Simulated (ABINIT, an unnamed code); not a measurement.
# A GW chain in ABINIT: BN (Qingsongite), part 3 of 3

Wanted: ground state, empty states, screening and self-energy for BN (Qingsongite).

ABINIT 10.8.3.22 (patched build); LDA and many-body steps on it, plane waves. Known limits of the many-body steps: not at the basis limit; coarse k mesh.

So far. Step 4 (Empty states on the mesh, 6×6×6 mesh, 30 bands): On this mesh the gap is 4.420 eV. Step 5 (Screening, 6×6×6 mesh, 26 bands, screening to 119.7 eV): Local fields lower ε∞ by 5 %. On a Γ-centred mesh this coarse the value itself is usually too large, while a short band sum pulls it down.

### 6. Self-energy, 6×6×6 mesh, 26 bands, screening to 119.7 eV

The self-energy is evaluated for the states that the input lists, and the levels follow from it, in one-shot runs by the linearised quasiparticle equation.

This step: G0W0 on LDA, plane waves, norm-conserving pseudopotentials.

Contents of run.abi:

```
acell 3*1.0 Angstrom
rprim 
  -0.000000000000 1.807500000000 1.807500000000
  1.807500000000 0.000000000000 1.807500000000
  1.807500000000 1.807500000000 -0.000000000000
ntypat 2
znucl 5 7
natom 2
typat 1 2
xred 
  0.000000000000 0.000000000000 0.000000000000
  0.250000000000 0.250000000000 0.250000000000
pp_dirpath "pseudos"
pseudos "B.upf, N.upf"
ecut 36
ngkpt 6 6 6
nshiftk 1
shiftk 0 0 0
kptopt 1
chksymbreak 0
istwfk *1
occopt 1
irdwfk 1
optdriver 4
nband 26
gwcalctyp 0
ecutsigx 36
symsigma 1
nkptgw 2
kptgw 
  0.0000000000 0.0000000000 0.0000000000
  0.5000000000 0.5000000000 0.0000000000
bdgw 
  2 7
  3 6
ecuteps 4.4
irdscr 1
ppmodel 1
indata_prefix "in"
outdata_prefix "out"
tmpdata_prefix "tmp"
```

Command:

```bash
abinit run.abi > log
```

Numbers of over 12 decimals in the logs are rounded to 6 here.

What it wrote:

```text
.Version 10.8.3.22 of ABINIT. v10.8.2 released Aug 2026.

 Symmetries : space group F-4 3 m (#216); Bravais cF (face-center cubic)
[... echo of the input left out ...]
== DATASET  1 ==================================================================
-   mpi_nproc: 1, omp_nthreads: -1 (-1 if OMP is not activated)

--- !DatasetInfo
iteration_state: {dtset: 1, }
dimensions: {natom: 2, nkpt: 16, mband: 26, nsppol: 1, nspinor: 1, nspden: 1, mpw: 869, }
cutoff_energies: {ecut:  36.0, pawecutdg:  -1.0, }
electrons: {nelect:   8.00000000E+00, charge:   0.00000000E+00, occopt:   1.00000000E+00, tsmear:   1.00000000E-02, }

 SIGMA: Calculation of the GW corrections

 Based on a program developped by R.W. Godby, V. Olevano, G. Onida, and L. Reining.
 Incorporated in ABINIT by V. Olevano, G.-M. Rignanese, and M. Torrent.
.Using double precision arithmetic ; gwpc =  8

[... cell and pseudopotentials left out ...]
--------------------------------------------------------------------------------

 ==== K-mesh for the wavefunctions ====
 Number of points in the irreducible wedge :    16
[... list of points left out ...]
 Together with 24 symmetry operations and time-reversal symmetry
 yields   216 points in the full Brillouin Zone.

 ==== Q-mesh for screening function ====
 Number of points in the irreducible wedge :    16
[... list of points left out ...]
 Together with 24 symmetry operations and time-reversal symmetry
 yields   216 points in the full Brillouin Zone.

 vcoul_init : cutoff-mode = AUXILIARY_FUNCTION
 q-points for optical limit:   1
     1)      0.000010    0.000020    0.000030
 setmesh: FFT mesh size selected  =    25x   25x   25
          total number of points  =        15625

 Number of electrons calculated from density =    8.0000; Expected =    8.0000
 average of density, n =  0.100376
 r_s =    1.3348
 omega_plasma =   30.5612 [eV]

 === KS Band Gaps ===
  >>>> For spin  1
   Minimum direct gap =   8.7475 [eV], located at k-point      :   0.0000  0.0000  0.0000
   Fundamental gap    =   4.4200 [eV], Top of valence bands at :   0.0000  0.0000  0.0000
                                       Bottom of conduction at :   0.5000  0.5000  0.0000
 SIGMA fundamental parameters:
 PLASMON POLE MODEL  1
 number of plane-waves for SigmaX                  869
 number of plane-waves for SigmaC and W             27
 number of plane-waves for wavefunctions           869
 number of bands                                    26
 number of independent spin polarizations            1
 number of spinorial components                      1
 number of k-points in IBZ                          16
 number of q-points in IBZ                          16
 number of symmetry operations                      24
 number of k-points in BZ                          216
 number of q-points in BZ                          216
 number of frequencies for dSigma/dE                 9
 frequency step for dSigma/dE [eV]                0.25
 number of omega for Sigma on real axis              0
 max omega for Sigma on real axis  [eV]           0.00
 zcut for avoiding poles [eV]                     0.10

 EPSILON^-1 parameters (SCR file):
 dimension of the eps^-1 matrix on file             27
 dimension of the eps^-1 matrix used                27
 number of plane-waves for wavefunctions           869
 number of bands                                    26
 number of q-points in IBZ                          16
 number of frequencies                               2
 number of real frequencies                          1
 number of imag frequencies                          1

 matrix elements of self-energy operator (all in [eV])

 Perturbative Calculation

--- !SelfEnergy_ee
iteration_state: {dtset: 1, }
kpoint     : [   0.000,    0.000,    0.000, ]
spin       : 1
KS_gap     :    8.748
QP_gap     :   10.754
Delta_QP_KS:    2.007
data: !SigmaeeData |
     Band     E0 <VxcDFT>   SigX SigC(E0)      Z dSigC/dE  Sig(E)    E-E0       E
        2   8.006 -18.334 -22.055   3.244   0.833  -0.201 -18.731  -0.397   7.608
        3   8.006 -18.334 -22.055   3.244   0.833  -0.201 -18.731  -0.397   7.608
        4   8.006 -18.334 -22.055   3.244   0.833  -0.201 -18.731  -0.397   7.608
        5  16.753 -13.840  -7.141  -4.794   0.845  -0.184 -12.231   1.609  18.363
        6  16.753 -13.840  -7.141  -4.794   0.845  -0.184 -12.231   1.609  18.363
        7  16.753 -13.840  -7.141  -4.794   0.845  -0.184 -12.231   1.609  18.363

--- !SelfEnergy_ee
iteration_state: {dtset: 1, }
kpoint     : [   0.500,    0.500,    0.000, ]
spin       : 1
KS_gap     :    9.351
QP_gap     :   11.330
Delta_QP_KS:    1.979
data: !SigmaeeData |
     Band     E0 <VxcDFT>   SigX SigC(E0)      Z dSigC/dE  Sig(E)    E-E0       E
        3   3.075 -16.416 -21.623   4.104   0.823  -0.216 -17.323  -0.907   2.168
        4   3.075 -16.416 -21.623   4.104   0.823  -0.216 -17.323  -0.907   2.168
        5  12.426 -12.866  -7.423  -4.191   0.856  -0.168 -11.794   1.072  13.498
        6  17.261 -12.887  -6.730  -4.697   0.853  -0.172 -11.642   1.245  18.506

== END DATASET(S) ==============================================================
================================================================================

 -outvars: echo values of variables after computation  --------
           etotal      0.0000000000E+00
            nband          26
             nkpt          16
          spgroup         216
 [... the other variables as echoed above ...]

 Calculation completed.
```

Numbers from this step:

- G0W0 gap on the points computed: 5.89 eV
- starting gap on the mesh: 4.420 eV
- k of the valence top: 0, 0, 0
- k of the conduction bottom: 0.5, 0.5, 0
- Z at the valence top: 0.833
- Z at the conduction bottom: 0.856
- least direct G0W0 gap on the computed points: 10.75 eV

The gap on the mesh goes from 4.42 eV to 5.89 eV, a correction of +1.47 eV.

Limits: finite bands, cutoff and mesh; coarse k mesh. v1 is the top filled band, c1 the lowest empty one. The levels before and after the correction (eV, zero at the valence-band top of each column):

```tsv
	conduction bottom	valence top
Kohn-Sham	4.42	0.00
G0W0	5.89	0.00
```

```tsv
	level	energy (eV)
Kohn-Sham	Γ v3-v1	0.000
Kohn-Sham	Γ c1-c3	8.748
Kohn-Sham	(0.5 0.5 0) v2-v1	-4.931
Kohn-Sham	(0.5 0.5 0) c1	4.420
Kohn-Sham	(0.5 0.5 0) c2	9.255
G0W0	Γ v3-v1	0.000
G0W0	Γ c1-c3	10.755
G0W0	(0.5 0.5 0) v2-v1	-5.440
G0W0	(0.5 0.5 0) c1	5.890
G0W0	(0.5 0.5 0) c2	10.898
```

### 8. What came out

| Quantity | Value |
| --- | --- |
| LDA gap | 4.42 eV, indirect |
| G0W0 gap on the mesh | 5.89 eV |
| GW settings | 6×6×6 mesh, 26 bands, screening to 119.7 eV, Godby-Needs plasmon pole |
| known limits | not at the basis limit; coarse k mesh |

G0W0 moves the gap on the mesh from 4.42 eV to 5.89 eV (+1.47 eV), with Z of 0.83 and 0.86 at the edges. Local fields lower the RPA ε∞ on this mesh from 4.79 to 4.54; a Γ-centred mesh this coarse tends to raise both, most where the direct gap is narrow, while a short band sum lowers them. Only 2 of the mesh's irreducible points were corrected, so a valley elsewhere could overtake. Bands and cutoff are finite, so the gap is not at the basis limit. The miss can reach some tenths of an eV and take either sign; the mesh is an error of its own. In the G0W0 run levels were corrected at 2 k points alone, so a gap called «on the mesh» is the least over those, and an edge elsewhere would be missed. The 6×6×6 mesh is coarse for this cell, which bears on the long-range parts of exchange and screening.

[Paths, hosts, dates, memory and timing lines, banners, echoed tables and standing remarks are left out of the program output.]

[Logs are printed without paths, hosts, clocks, repeated set-up lines and the standing remarks that a program may print on its own settings, such as how far it seeks lower states.]

[Runs of the session that timed out or met a known fault of the program may be left out.]

[Hosts, paths, dates, database ids (printed as entryN), source tags and the programs' standing remarks are cut or masked in the printed files.]

[G0W0 gaps are taken among the corrected bands and points alone; a level outside them can change the order at an edge.]

[Where the unnamed code stands beside ABINIT at settings called matched, ABINIT's density can come from a denser mesh and the files from another edition; pairs whose starting gaps differed by over 0.03 eV were left out, so agreement reads better than it is.]
